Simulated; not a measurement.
# Optical spectrum of CuTe (model structure), level by level, part 2 of 2

Settings are changed, step by step, from a base run on CuTe (model structure). The structure is a model built here, which may or may not match a known phase.

DFT, PBE, plane-wave PAW, default files, scalar-relativistic, independent-particle optical response without local fields.

So far. Step 4 (Spin-orbit coupling): The strongest peak goes from 4.93 to 4.91 eV, at 15 times the base run's time.

### Step 6. Sum at the mesh points, 16×16×1

Without k·p interpolation the sum runs over the mesh points alone, as most programs do it; it is cheaper and noisier.

input.yaml

```yaml
crystal:
  lattice:
    - [3.7804269231, 0.0, 0.0]
    - [0.0, 3.7804269231, 0.0]
    - [0.0, 0.0, 18.62]
  atoms:
    - { symbol: Te, position: [0.0, 0.0, 0.5972238827] }
    - { symbol: Te, position: [0.5, 0.5, 0.4027761173] }
    - { symbol: Cu, position: [0.5, 0.0, 0.5] }
    - { symbol: Cu, position: [0.0, 0.5, 0.5] }
kpoints:
  mp_grid: { grid: [9, 9, 1] }
scf:
  occupations: { method: fermi_dirac, width: 0.05 }
hamiltonian:
  xc: pbe
  pseudopotentials: { kind: paw }
output:
  optics:
    e_range: [0, 20]
    de: 0.05
    sigma: 0.1
    drude_damping: 0.05
    nscf_kmesh: { grid: [16, 16, 1] }
    kdotp_interpolation: "off"
    bands: { spectra_wanted_up_to: 20 }
```

Run with:

```bash
dft run input.yaml --threads 4 --pin off --max-ram 8192MiB --backend cpu --events-out ev --progress --plain --runs-dir out
```

Numbers of over 12 decimals in the logs are rounded to 6 here.

What it wrote:

```text
[...]
Crystal: 4 atoms, lattice volume = 266.110 Å³
Basis set: ecut = 420 eV, 5167 PW (Γ)
Bands: 42, of which v1, the nominal top of the filled ones, is band 35 counted from 1 (34 counted from 0)
[...]
k-points: 15 of 81
[...]
SCF 1 converged in 11 iterations: F = -27210.469959 eV  dr2 = 1.55e-12
[...]
SCF converged after 11 iterations
Free energy (F): -27210.469959 eV
[...]
Fermi energy:    0.247788 eV
[...]
(head of the table of spectra)
# intraband_term = drude
# n_periodic_directions = 2
[...]
# eps1_interband_at_0_completed(xx yy zz) = 9.712112 9.712112 5.073693
# k_sum = mesh_points (output.optics.kdotp_interpolation: off)
# f_sum_interband_n_eff(xx yy zz) = 29.788485 29.788485 32.078828
# f_sum_interband_n_eff_momentum_only(xx yy zz) = 15.928496 15.928496 17.256592
# fermi_ev = 0.295224
# fermi_mp_grid = 16 16 1
# fermi_mp_shift = 0 0 0
# occupation_method = fermi_dirac
# smearing_width_ev = 5e-2
# intraband_participation_number = 63.481249 of 256 mesh points
# intraband_mesh_spread = 1.517841
# drude_damping_ev = 5e-2
[...]
# drude_plasma_energy_ev(xx yy zz) = 3.523533 3.523533 0.000000
# intraband_mesh_error_estimate(xx yy zz lowest highest) = +0.103335 +0.103335 none +0.103335 +0.103335
# f_sum_intraband_n_eff(xx yy zz) = 2.396092 2.396092 0.000000
# f_sum_n_eff(xx yy zz) = 32.184576 32.184576 32.078828 of n_electrons = 70.000000
```

Elapsed: 28 s, on 4 threads of Intel Xeon 6975P-C (Granite Rapids), shared host; peak memory 1.8 GiB; 1.7 min of CPU time.

Read-outs, printed or worked out from the files:

- bands summed: 130
- spectra valid up to: 28.23 eV
- electrons in the f-sum: 32.18

The sum runs over mesh points 0.10 Å⁻¹ apart with no interpolation, so peaks are partly noise of the mesh, and the Drude plasma energy, a sum over the Fermi surface, isn't converged.

The absorbance of the free sheet has structure finer than the step of the table below, so its rows give means over 1 eV, whole bins alone (the curve runs from 0.3 to 20 eV). Peaks (eV: height): base run 4.5: 15.0, 5.0: 17.7, 7.2: 13.4; sum at the mesh points, 16×16×1 0.4: 8.25, 4.0: 9.98, 4.5: 15.1, 5.1: 18.1, 5.5: 20.6, 7.2: 15.9, 8.8: 10.4.

The runs together. Absorbance of the free sheet against photon energy; means over each step:

```
photon energy (eV)  base run (%)  sum at the mesh points, 16×16×1 (%)
                 1          3.32                                 3.52
                 2          1.47                                 1.55
                 3          2.39                                 2.40
                 4          8.06                                 8.10
                 5          15.6                                 15.3
                 6          11.3                                 11.2
                 7          11.6                                 11.8
                 8          9.34                                 8.91
                 9          7.19                                 7.55
                10          6.56                                 6.52
                11          5.66                                 5.61
                12          5.07                                 5.13
                13          4.34                                 4.29
                14          3.65                                 3.61
                15          3.15                                 3.15
                16          2.76                                 2.82
                17          2.68                                 2.64
                18          2.52                                 2.54
                19          2.52                                 2.47
```

### Step 7. Settings drawn wide

A setting or two is moved away from the usual value to see whether the spectrum cares.

input.yaml, as its differences from that of step 6:

```diff
@@ -14,2 +14,4 @@
   occupations: { method: fermi_dirac, width: 0.05 }
+  mixing: { preconditioner: none }
+  eigensolver: { kind: davidson }
 hamiltonian:
@@ -17,2 +19,3 @@
   pseudopotentials: { kind: paw }
+  dispersion: d4
 output:
@@ -24,3 +27,2 @@
     nscf_kmesh: { grid: [16, 16, 1] }
-    kdotp_interpolation: "off"
     bands: { spectra_wanted_up_to: 20 }
```

What it wrote:

```text
[...]
Crystal: 4 atoms, lattice volume = 266.110 Å³
Basis set: ecut = 420 eV, 5167 PW (Γ)
Bands: 42, of which v1, the nominal top of the filled ones, is band 35 counted from 1 (34 counted from 0)
[...]
k-points: 15 of 81
[...]
SCF 1 converged in 11 iterations: F = -27211.909405 eV  dr2 = 8.98e-13
[...]
SCF converged after 11 iterations
Free energy (F): -27211.909405 eV
[...]
Fermi energy:    0.247788 eV
[...]
(head of the table of spectra)
# intraband_term = drude
# n_periodic_directions = 2
[...]
# eps1_interband_at_0_completed(xx yy zz) = 8.976816 8.976816 5.156797
# k_sum = mesh_cells
# eps2_relative_error = 0.0073
# drude_weight_relative_error = 0.0026
# eps1_interband_at_0_relative_error = 0.0152
# f_sum_interband_n_eff(xx yy zz) = 29.727651 29.727651 32.069179
# f_sum_interband_n_eff_momentum_only(xx yy zz) = 15.894641 15.894641 17.253195
# fermi_ev = 0.302857
# fermi_mp_grid = 16 16 1
# fermi_mp_shift = 0 0 0
# occupation_method = fermi_dirac
# smearing_width_ev = 5e-2
# drude_damping_ev = 5e-2
[...]
# drude_plasma_energy_ev(xx yy zz) = 3.379775 3.379775 0.000000
# f_sum_intraband_n_eff(xx yy zz) = 2.204562 2.204562 0.000000
# f_sum_n_eff(xx yy zz) = 31.932213 31.932213 32.069179 of n_electrons = 70.000000
```

Run time: 50 s. Hardware: 4 threads; peak memory 1.8 GiB.

This step gave:

| Property | Result |
| --- | --- |
| strongest absorbance peak | 4.933 eV |
| peak absorbance | 17.78 % |
| spectra valid up to | 27.99 eV |
| program's estimate of the k-sum error in Im epsilon | 0.73 % |
| electrons in the f-sum | 31.93 |

The absorbance of the free sheet has structure finer than the step of the table below, so its rows give means over 0.5 eV, whole bins alone (the curve runs from 0.3 to 20 eV). Peaks (eV: height): base run 4.50: 15.0, 4.95: 17.7, 7.20: 13.4; settings drawn wide 4.50: 15.0, 4.95: 17.7, 7.20: 13.4.

The runs together. Absorbance of the free sheet against photon energy; means over each step:

| photon energy (eV) | base run (%) | settings drawn wide (%) |
| --- | --- | --- |
| 1.0 | 3.16 | 3.16 |
| 1.5 | 2.21 | 2.21 |
| 2.0 | 1.39 | 1.39 |
| 2.5 | 1.72 | 1.72 |
| 3.0 | 2.44 | 2.44 |
| 3.5 | 3.20 | 3.20 |
| 4.0 | 8.39 | 8.39 |
| 4.5 | 12.4 | 12.4 |
| 5.0 | 16.6 | 16.6 |
| 5.5 | 15.3 | 15.3 |
| 6.0 | 11.0 | 11.0 |
| 6.5 | 8.64 | 8.64 |
| 7.0 | 12.6 | 12.6 |
| 7.5 | 12.2 | 12.2 |
| 8.0 | 8.79 | 8.79 |
| 8.5 | 7.78 | 7.78 |
| 9.0 | 7.19 | 7.19 |
| 9.5 | 6.96 | 6.96 |
| 10.0 | 6.27 | 6.27 |
| 10.5 | 5.86 | 5.86 |
| 11.0 | 5.83 | 5.83 |
| 11.5 | 5.51 | 5.51 |
| 12.0 | 5.00 | 5.00 |
| 12.5 | 4.88 | 4.88 |
| 13.0 | 4.36 | 4.36 |
| 13.5 | 3.76 | 3.76 |
| 14.0 | 3.66 | 3.66 |
| 14.5 | 3.52 | 3.52 |
| 15.0 | 3.06 | 3.06 |
| 15.5 | 2.97 | 2.97 |
| 16.0 | 2.69 | 2.69 |
| 16.5 | 2.80 | 2.80 |
| 17.0 | 2.67 | 2.67 |
| 17.5 | 2.53 | 2.53 |
| 18.0 | 2.51 | 2.51 |
| 18.5 | 2.47 | 2.47 |
| 19.0 | 2.54 | 2.54 |
| 19.5 | 2.47 | 2.47 |

The strongest peak stays at 4.93 eV, in 76 % of the base run's time.

### Step 8. Coarser mesh, 8×8×1

A change of the response mesh tests the sum over the zone.

input.yaml, the sections that differ from step 7:

```yaml
scf:
  occupations: { method: fermi_dirac, width: 0.05 }
hamiltonian:
  xc: pbe
  pseudopotentials: { kind: paw }
output:
  optics:
    e_range: [0, 20]
    de: 0.05
    sigma: 0.1
    drude_damping: 0.05
    nscf_kmesh: { grid: [8, 8, 1] }
    bands: { spectra_wanted_up_to: 20 }
# crystal, kpoints: as in step 7
```

What it wrote:

```text
[...]
Crystal: 4 atoms, lattice volume = 266.110 Å³
Basis set: ecut = 420 eV, 5167 PW (Γ)
Bands: 42, of which v1, the nominal top of the filled ones, is band 35 counted from 1 (34 counted from 0)
[...]
k-points: 15 of 81
[...]
SCF 1 converged in 11 iterations: F = -27210.469959 eV  dr2 = 1.55e-12
[...]
SCF converged after 11 iterations
Free energy (F): -27210.469959 eV
[...]
Fermi energy:    0.247788 eV
[...]
(head of the table of spectra)
# intraband_term = drude
# n_periodic_directions = 2
[...]
# eps1_interband_at_0_completed(xx yy zz) = 8.980146 8.980146 5.158786
# k_sum = mesh_cells
# eps2_relative_error = 0.0008
# drude_weight_relative_error = 0.0074
# eps1_interband_at_0_relative_error = 0.0037
# f_sum_interband_n_eff(xx yy zz) = 29.760029 29.760029 32.092575
# f_sum_interband_n_eff_momentum_only(xx yy zz) = 15.895620 15.895620 17.256099
# fermi_ev = 0.302826
# fermi_mp_grid = 8 8 1
# fermi_mp_shift = 0 0 0
# occupation_method = fermi_dirac
# smearing_width_ev = 5e-2
# drude_damping_ev = 5e-2
[...]
# drude_plasma_energy_ev(xx yy zz) = 3.388275 3.388275 0.000000
# f_sum_intraband_n_eff(xx yy zz) = 2.215664 2.215664 0.000000
# f_sum_n_eff(xx yy zz) = 31.975693 31.975693 32.092575 of n_electrons = 70.000000
```

The job ended after 26 s (4 threads; peak memory 1.5 GiB).

Read-outs, printed or worked out from the files:

| Quantity | Value |
| --- | --- |
| strongest absorbance peak | 4.932 eV |
| peak absorbance | 17.79 % |
| spectra valid up to | 28.04 eV |
| program's estimate of the k-sum error in Im epsilon | 0.08 % |
| electrons in the f-sum | 31.98 |

The absorbance of the free sheet has structure finer than the step of the table below, so its rows give means over 0.5 eV, whole bins alone (the curve runs from 0.3 to 20 eV). Peaks (eV: height): base run 4.50: 15.0, 4.95: 17.7, 7.20: 13.4; coarser mesh, 8×8×1 4.50: 15.0, 4.95: 17.8, 7.20: 13.4.

The runs together. Table of absorbance of the free sheet by photon energy; means over each step:

| photon energy (eV) | base run (%) | coarser mesh, 8×8×1 (%) |
| --- | --- | --- |
| 1.0 | 3.16 | 3.17 |
| 1.5 | 2.21 | 2.21 |
| 2.0 | 1.39 | 1.39 |
| 2.5 | 1.72 | 1.72 |
| 3.0 | 2.44 | 2.44 |
| 3.5 | 3.20 | 3.20 |
| 4.0 | 8.39 | 8.40 |
| 4.5 | 12.4 | 12.4 |
| 5.0 | 16.6 | 16.6 |
| 5.5 | 15.3 | 15.3 |
| 6.0 | 11.0 | 11.0 |
| 6.5 | 8.64 | 8.64 |
| 7.0 | 12.6 | 12.6 |
| 7.5 | 12.2 | 12.2 |
| 8.0 | 8.79 | 8.79 |
| 8.5 | 7.78 | 7.78 |
| 9.0 | 7.19 | 7.20 |
| 9.5 | 6.96 | 6.96 |
| 10.0 | 6.27 | 6.27 |
| 10.5 | 5.86 | 5.86 |
| 11.0 | 5.83 | 5.83 |
| 11.5 | 5.51 | 5.51 |
| 12.0 | 5.00 | 5.01 |
| 12.5 | 4.88 | 4.88 |
| 13.0 | 4.36 | 4.36 |
| 13.5 | 3.76 | 3.76 |
| 14.0 | 3.66 | 3.66 |
| 14.5 | 3.52 | 3.51 |
| 15.0 | 3.06 | 3.06 |
| 15.5 | 2.97 | 2.97 |
| 16.0 | 2.69 | 2.68 |
| 16.5 | 2.80 | 2.80 |
| 17.0 | 2.67 | 2.67 |
| 17.5 | 2.53 | 2.53 |
| 18.0 | 2.51 | 2.51 |
| 18.5 | 2.47 | 2.47 |
| 19.0 | 2.54 | 2.55 |
| 19.5 | 2.47 | 2.48 |

The strongest peak stays at 4.93 eV, in 40 % of the base run's time.

### Step 9. Results

```
strongest absorbance peak : 4.93 eV
peak absorbance           : 17.8 %
```

What this shows: In the base run the highest peak of the absorbance, the carriers’ rise at the lowest energies apart, is 17.8 % of normally incident light, at 4.93 eV (E ∥ x, up to 20 eV). The carriers' damping of 0.05 eV is typed, not computed; it shapes the response at the lowest energies. Spin-orbit coupling is left out of the base run although heavy atoms are present. In the base run the cell is 18.6 Å high, and the in-plane polarisability is (ε − 1) times that height over 4π; a run in another cell uses its own height. The Fermi-Dirac width of 0.05 eV acts as an electron temperature of 580 K in the carriers' term.

[Logs are printed without paths, hosts, clocks, repeated set-up lines and the standing remarks that a program may print on its own settings, such as how far it seeks lower states.]

[Hosts, paths, dates, database ids (printed as entryN), source tags and the programs' standing remarks are cut or masked in the printed files.]
